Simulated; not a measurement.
# SrAl2S4 (Cccm): the host for defect calculations, part 2 of 3

Before any defect goes in: SrAl2S4 (Cccm) at rest, and how it screens a charge.

Plane-wave PAW DFPT, PBEsol; dielectric tensors, Born charges and zone-centre modes of the host (the session's first sound run).

So far. Step 2 (Dielectric tensors of the host): The principal values of the electronic dielectric tensor are 4.64, 4.65 and 5.15. The principal values of the static dielectric tensor are 7.92, 8.46 and 9.32.

## Step 5: Defect free supercell relaxed from its symmetric sites

This cell, the one that will hold the defects, is built from the relaxed host. Its coarser k-points can move the atoms a little, so it is relaxed from the symmetric sites, as the reference for the test of stability.

This step: plane-wave PAW DFT, PBEsol; relaxation of the defect-free supercell from its symmetric sites.

The input, pristine.symmetric/input.yaml:

```yaml
crystal:
  lattice:
    - [0.0, 10.3668170904, 10.4147745214]
    - [5.9170856315, 0.0, 10.4147745214]
    - [5.9170856315, 10.3668170904, 0.0]
  atoms:
    - { symbol: Sr, position: [0.375, 0.875, 0.125] }
    - { symbol: Sr, position: [0.375, 0.875, 0.625] }
    - { symbol: Sr, position: [0.875, 0.375, 0.125] }
    - { symbol: Sr, position: [0.875, 0.375, 0.625] }
    - { symbol: Sr, position: [0.125, 0.625, 0.375] }
    - { symbol: Sr, position: [0.125, 0.625, 0.875] }
    - { symbol: Sr, position: [0.625, 0.125, 0.375] }
    - { symbol: Sr, position: [0.625, 0.125, 0.875] }
    - { symbol: Al, position: [0.1186093923, 0.8813906077, 0.1198136814] }
    - { symbol: Al, position: [0.1186093923, 0.8813906077, 0.6198136814] }
    - { symbol: Al, position: [0.6186093923, 0.3813906077, 0.1198136814] }
    - { symbol: Al, position: [0.6186093923, 0.3813906077, 0.6198136814] }
    - { symbol: Al, position: [0.3813906077, 0.6186093923, 0.3801863186] }
    - { symbol: Al, position: [0.3813906077, 0.6186093923, 0.8801863186] }
    - { symbol: Al, position: [0.8813906077, 0.1186093923, 0.3801863186] }
    - { symbol: Al, position: [0.8813906077, 0.1186093923, 0.8801863186] }
    - { symbol: Al, position: [0.3698136814, 0.1301863186, 0.3686093923] }
    - { symbol: Al, position: [0.3698136814, 0.1301863186, 0.8686093923] }
    - { symbol: Al, position: [0.8698136814, 0.6301863186, 0.3686093923] }
    - { symbol: Al, position: [0.8698136814, 0.6301863186, 0.8686093923] }
    - { symbol: Al, position: [0.1301863186, 0.3698136814, 0.1313906077] }
    - { symbol: Al, position: [0.1301863186, 0.3698136814, 0.6313906077] }
    - { symbol: Al, position: [0.6301863186, 0.8698136814, 0.1313906077] }
    - { symbol: Al, position: [0.6301863186, 0.8698136814, 0.6313906077] }
    - { symbol: S, position: [0.3236361532, 0.6763638468, 0.0910671662] }
    - { symbol: S, position: [0.3236361532, 0.6763638468, 0.5910671662] }
    - { symbol: S, position: [0.8236361532, 0.1763638468, 0.0910671662] }
    - { symbol: S, position: [0.8236361532, 0.1763638468, 0.5910671662] }
    - { symbol: S, position: [0.1763638468, 0.8236361532, 0.4089328338] }
    - { symbol: S, position: [0.1763638468, 0.8236361532, 0.9089328338] }
    - { symbol: S, position: [0.6763638468, 0.3236361532, 0.4089328338] }
    - { symbol: S, position: [0.6763638468, 0.3236361532, 0.9089328338] }
    - { symbol: S, position: [0.3410671662, 0.1589328338, 0.0736361532] }
    - { symbol: S, position: [0.3410671662, 0.1589328338, 0.5736361532] }
    - { symbol: S, position: [0.8410671662, 0.6589328338, 0.0736361532] }
    - { symbol: S, position: [0.8410671662, 0.6589328338, 0.5736361532] }
    - { symbol: S, position: [0.1589328338, 0.3410671662, 0.4263638468] }
    - { symbol: S, position: [0.1589328338, 0.3410671662, 0.9263638468] }
    - { symbol: S, position: [0.6589328338, 0.8410671662, 0.4263638468] }
    - { symbol: S, position: [0.6589328338, 0.8410671662, 0.9263638468] }
    - { symbol: S, position: [0.4174309579, 0.9174309579, 0.3325690421] }
    - { symbol: S, position: [0.4174309579, 0.9174309579, 0.8325690421] }
    - { symbol: S, position: [0.9174309579, 0.4174309579, 0.3325690421] }
    - { symbol: S, position: [0.9174309579, 0.4174309579, 0.8325690421] }
    - { symbol: S, position: [0.0825690421, 0.0825690421, 0.1674309579] }
    - { symbol: S, position: [0.0825690421, 0.0825690421, 0.6674309579] }
    - { symbol: S, position: [0.5825690421, 0.5825690421, 0.1674309579] }
    - { symbol: S, position: [0.5825690421, 0.5825690421, 0.6674309579] }
    - { symbol: S, position: [0.0825690421, 0.5825690421, 0.1674309579] }
    - { symbol: S, position: [0.0825690421, 0.5825690421, 0.6674309579] }
    - { symbol: S, position: [0.5825690421, 0.0825690421, 0.1674309579] }
    - { symbol: S, position: [0.5825690421, 0.0825690421, 0.6674309579] }
    - { symbol: S, position: [0.4174309579, 0.4174309579, 0.3325690421] }
    - { symbol: S, position: [0.4174309579, 0.4174309579, 0.8325690421] }
    - { symbol: S, position: [0.9174309579, 0.9174309579, 0.3325690421] }
    - { symbol: S, position: [0.9174309579, 0.9174309579, 0.8325690421] }
basis:
  ecutwfc: 420
  xc_grid: 2
hamiltonian:
  xc: pbesol
kpoints:
  mp_grid: { grid: [1, 1, 1], shift: [0.25, 0.25, 0.25] }
scf:
  occupations: { method: fermi_dirac, width: 0.01 }
  max_iter: 80
output:
  forces: true
relax:
  f_tol: 0.01
  max_steps: 60
  escape_saddle: false
checkpoint:
  write: "../pristine.symmetric.run"
  compress: false
  write_wavefunctions: false
  write_every: 100000
```

Command:

```bash
$ dft run input.yaml --threads 8 --pin off --max-ram 22609MiB --backend cpu --events-out ev --progress --plain --runs-dir out
```

Numbers of over 12 decimals in the logs are rounded to 6 here.

Output:

```text
[...]
Crystal: 56 atoms, lattice volume = 1277.713 Å³
Basis set: ecut = 420 eV, 24919 PW (Γ), exchange–correlation on 200×162×160 points (8 copies of the dense FFT grid, shifted against one another)
Bands: 216, of which v1, the nominal top of the filled ones, is band 160 counted from 1 (159 counted from 0)
Symmetry: 8 space group operations
k-points: 1
[...]
SCF iter   1: F=—  HF=-64729.795422 eV  |F-HF|=—  |Δ(HF+E_count)|=         —  Δρ=3.82e-3  dr2=2.98e-1  ethr=1.77e-3  ⟨swp⟩=11.0  Hψ=1308  notcnv=0  defer=6
[...]
SCF iter   6: F=-64729.715223 eV  HF=-64729.715222 eV  |F-HF|=8.96e-7  |Δ(HF+E_count)|=   5.42e-6  Δρ=4.40e-6  dr2=5.11e-7  ethr=7.81e-10  ⟨swp⟩=4.0  Hψ=691  notcnv=0
SCF 1 converged in 6 iterations: F = -64729.715223 eV  dr2 = 5.11e-7
[...]
relax step   1: F+E_penalty+E_count = -64729.71522258 eV  Δ(F+E_penalty+E_count) = +0.000e0 eV  max|allowed force component| = 2.631e-2 eV/Å  Δτ_max = 0.0000 Å  (6 SCF iters, dr2 threshold 2.50e-6 eV, accepted)
[...]
iter 1 solved again at ethr=1.26e-7 eV; its pass at ethr=3.10e-3 eV (dr2=4.03e-4 eV) is discarded
[...]
SCF iter   5: F=-64729.716535 eV  HF=-64729.716535 eV  |F-HF|=1.32e-9  |Δ(HF+E_count)|=   1.08e-7  Δρ=1.19e-6  dr2=2.42e-8  ethr=3.13e-11  ⟨swp⟩=4.0  Hψ=692  notcnv=0
SCF 2 converged in 5 iterations: F = -64729.716535 eV  dr2 = 2.42e-8
relax step   2: F+E_penalty+E_count = -64729.71653516 eV  Δ(F+E_penalty+E_count) = -1.313e-3 eV  max|allowed force component| = 5.933e-3 eV/Å  Δτ_max = 0.0035 Å  (5 SCF iters, accepted)
SCF converged after 5 iterations
Free energy (F): -64729.716535 eV
[...]
Internal energy: -64729.716535 eV  (E = F + TS)
E sigma→0 (E₀):  -64729.716535 eV
Fermi energy:    6.371830 eV
[...]
--- Forces (eV/Å), atoms counted from 1 ---
  atom   1  Sr     0.00009376    -0.00091364    -0.00187563
  atom   2  Sr     0.00009376    -0.00091364    -0.00187563
  atom   3  Sr     0.00009376    -0.00091364    -0.00187563
  atom   4  Sr     0.00009376    -0.00091364    -0.00187563
  atom   5  Sr    -0.00009376     0.00091364     0.00187563
  atom   6  Sr    -0.00009376     0.00091364     0.00187563
  atom   7  Sr    -0.00009376     0.00091364     0.00187563
  atom   8  Sr    -0.00009376     0.00091364     0.00187563
  atom   9  Al    -0.00026353     0.00328303     0.00157649
  atom  10  Al    -0.00026353     0.00328303     0.00157649
  atom  11  Al    -0.00026353     0.00328303     0.00157649
  atom  12  Al    -0.00026353     0.00328303     0.00157649
  atom  13  Al     0.00026353    -0.00328303    -0.00157649
  atom  14  Al     0.00026353    -0.00328303    -0.00157649
  atom  15  Al     0.00026353    -0.00328303    -0.00157649
  atom  16  Al     0.00026353    -0.00328303    -0.00157649
  atom  17  Al    -0.00082082     0.00564029    -0.00159640
  atom  18  Al    -0.00082082     0.00564029    -0.00159640
  atom  19  Al    -0.00082082     0.00564029    -0.00159640
  atom  20  Al    -0.00082082     0.00564029    -0.00159640
  atom  21  Al     0.00082082    -0.00564029     0.00159640
  atom  22  Al     0.00082082    -0.00564029     0.00159640
  atom  23  Al     0.00082082    -0.00564029     0.00159640
  atom  24  Al     0.00082082    -0.00564029     0.00159640
  atom  25  S     -0.00155059    -0.00485400    -0.00054005
  atom  26  S     -0.00155059    -0.00485400    -0.00054005
  atom  27  S     -0.00155059    -0.00485400    -0.00054005
  atom  28  S     -0.00155059    -0.00485400    -0.00054005
  atom  29  S      0.00155059     0.00485400     0.00054005
  atom  30  S      0.00155059     0.00485400     0.00054005
  atom  31  S      0.00155059     0.00485400     0.00054005
  atom  32  S      0.00155059     0.00485400     0.00054005
  atom  33  S     -0.00593253     0.00151213     0.00058811
  atom  34  S     -0.00593253     0.00151213     0.00058811
  atom  35  S     -0.00593253     0.00151213     0.00058811
  atom  36  S     -0.00593253     0.00151213     0.00058811
  atom  37  S      0.00593253    -0.00151213    -0.00058811
  atom  38  S      0.00593253    -0.00151213    -0.00058811
  atom  39  S      0.00593253    -0.00151213    -0.00058811
  atom  40  S      0.00593253    -0.00151213    -0.00058811
[...]
atom  45  S     -0.00352193    -0.00236502     0.00149990
  atom  46  S     -0.00352193    -0.00236502     0.00149990
  atom  47  S     -0.00352193    -0.00236502     0.00149990
  atom  48  S     -0.00352193    -0.00236502     0.00149990
  atom  49  S     -0.00375649     0.00217586    -0.00039691
  atom  50  S     -0.00375649     0.00217586    -0.00039691
  atom  51  S     -0.00375649     0.00217586    -0.00039691
  atom  52  S     -0.00375649     0.00217586    -0.00039691
  atom  53  S      0.00352193     0.00236502    -0.00149990
  atom  54  S      0.00352193     0.00236502    -0.00149990
  atom  55  S      0.00352193     0.00236502    -0.00149990
  atom  56  S      0.00352193     0.00236502    -0.00149990
  max |Σ_I F_I| component: 5.64e-18 eV/Å
--- Relaxed structure (2 steps of the walk, 2 accepted, 0 SCFs on fresh bases) ---
  F+E_penalty+E_count = -64729.71653516 eV   max|allowed force component| = 5.933e-3 eV/Å
  atoms:
    - { symbol: Sr, position: [0.375065, 0.874984, 0.124972] }
    - { symbol: Sr, position: [0.375065, 0.874984, 0.624972] }
    - { symbol: Sr, position: [0.875065, 0.374984, 0.124972] }
    - { symbol: Sr, position: [0.875065, 0.374984, 0.624972] }
    - { symbol: Sr, position: [0.124935, 0.625016, 0.375028] }
    - { symbol: Sr, position: [0.124935, 0.625016, 0.875028] }
    - { symbol: Sr, position: [0.624935, 0.125016, 0.375028] }
    - { symbol: Sr, position: [0.624935, 0.125016, 0.875028] }
    - { symbol: Al, position: [0.118737, 0.881116, 0.119902] }
    - { symbol: Al, position: [0.118737, 0.881116, 0.619902] }
    - { symbol: Al, position: [0.618737, 0.381116, 0.119902] }
    - { symbol: Al, position: [0.618737, 0.381116, 0.619902] }
    - { symbol: Al, position: [0.381263, 0.618884, 0.380098] }
    - { symbol: Al, position: [0.381263, 0.618884, 0.880098] }
    - { symbol: Al, position: [0.881263, 0.118884, 0.380098] }
    - { symbol: Al, position: [0.881263, 0.118884, 0.880098] }
    - { symbol: Al, position: [0.369874, 0.130266, 0.368433] }
    - { symbol: Al, position: [0.369874, 0.130266, 0.868433] }
    - { symbol: Al, position: [0.869874, 0.630266, 0.368433] }
    - { symbol: Al, position: [0.869874, 0.630266, 0.868433] }
    - { symbol: Al, position: [0.130126, 0.369734, 0.131567] }
    - { symbol: Al, position: [0.130126, 0.369734, 0.631567] }
    - { symbol: Al, position: [0.630126, 0.869734, 0.131567] }
    - { symbol: Al, position: [0.630126, 0.869734, 0.631567] }
    - { symbol: S, position: [0.323911, 0.676003, 0.090871] }
    - { symbol: S, position: [0.323911, 0.676003, 0.590871] }
    - { symbol: S, position: [0.823911, 0.176003, 0.090871] }
    - { symbol: S, position: [0.823911, 0.176003, 0.590871] }
    - { symbol: S, position: [0.176089, 0.823997, 0.409129] }
    - { symbol: S, position: [0.176089, 0.823997, 0.909129] }
    - { symbol: S, position: [0.676089, 0.323997, 0.409129] }
    - { symbol: S, position: [0.676089, 0.323997, 0.909129] }
    - { symbol: S, position: [0.341354, 0.158813, 0.073287] }
    - { symbol: S, position: [0.341354, 0.158813, 0.573287] }
    - { symbol: S, position: [0.841354, 0.658813, 0.073287] }
    - { symbol: S, position: [0.841354, 0.658813, 0.573287] }
    - { symbol: S, position: [0.158646, 0.341187, 0.426713] }
    - { symbol: S, position: [0.158646, 0.341187, 0.926713] }
    - { symbol: S, position: [0.658646, 0.841187, 0.426713] }
    - { symbol: S, position: [0.658646, 0.841187, 0.926713] }
    - { symbol: S, position: [0.417092, 0.917710, 0.332733] }
    - { symbol: S, position: [0.417092, 0.917710, 0.832733] }
    - { symbol: S, position: [0.917092, 0.417710, 0.332733] }
    - { symbol: S, position: [0.917092, 0.417710, 0.832733] }
    - { symbol: S, position: [0.082673, 0.082338, 0.167196] }
    - { symbol: S, position: [0.082673, 0.082338, 0.667196] }
    - { symbol: S, position: [0.582673, 0.582338, 0.167196] }
    - { symbol: S, position: [0.582673, 0.582338, 0.667196] }
    - { symbol: S, position: [0.082908, 0.582290, 0.167267] }
    - { symbol: S, position: [0.082908, 0.582290, 0.667267] }
    - { symbol: S, position: [0.582908, 0.082290, 0.167267] }
    - { symbol: S, position: [0.582908, 0.082290, 0.667267] }
    - { symbol: S, position: [0.417327, 0.417662, 0.332804] }
    - { symbol: S, position: [0.417327, 0.417662, 0.832804] }
    - { symbol: S, position: [0.917327, 0.917662, 0.332804] }
    - { symbol: S, position: [0.917327, 0.917662, 0.832804] }
```

It took 7.1 s on 8 threads of Arm Neoverse V2, shared host; peak memory 2 GiB; 48 s of CPU time.

Hardly anything moved in the relaxation; the energy changed by under 0.2 meV an atom.

(Continued in part 3 of 3.)

[Logs are printed without paths, hosts, clocks, repeated set-up lines and the standing remarks that a program may print on its own settings, such as how far it seeks lower states.]

[Hosts, paths, dates, database ids (printed as entryN), source tags and the programs' standing remarks are cut or masked in the printed files.]

[Runs of the host that timed out are not shown.]

[For some hosts the program warned that the k-mesh of the response run may be too coarse for force constants and the static dielectric constant; such warnings are not always shown.]
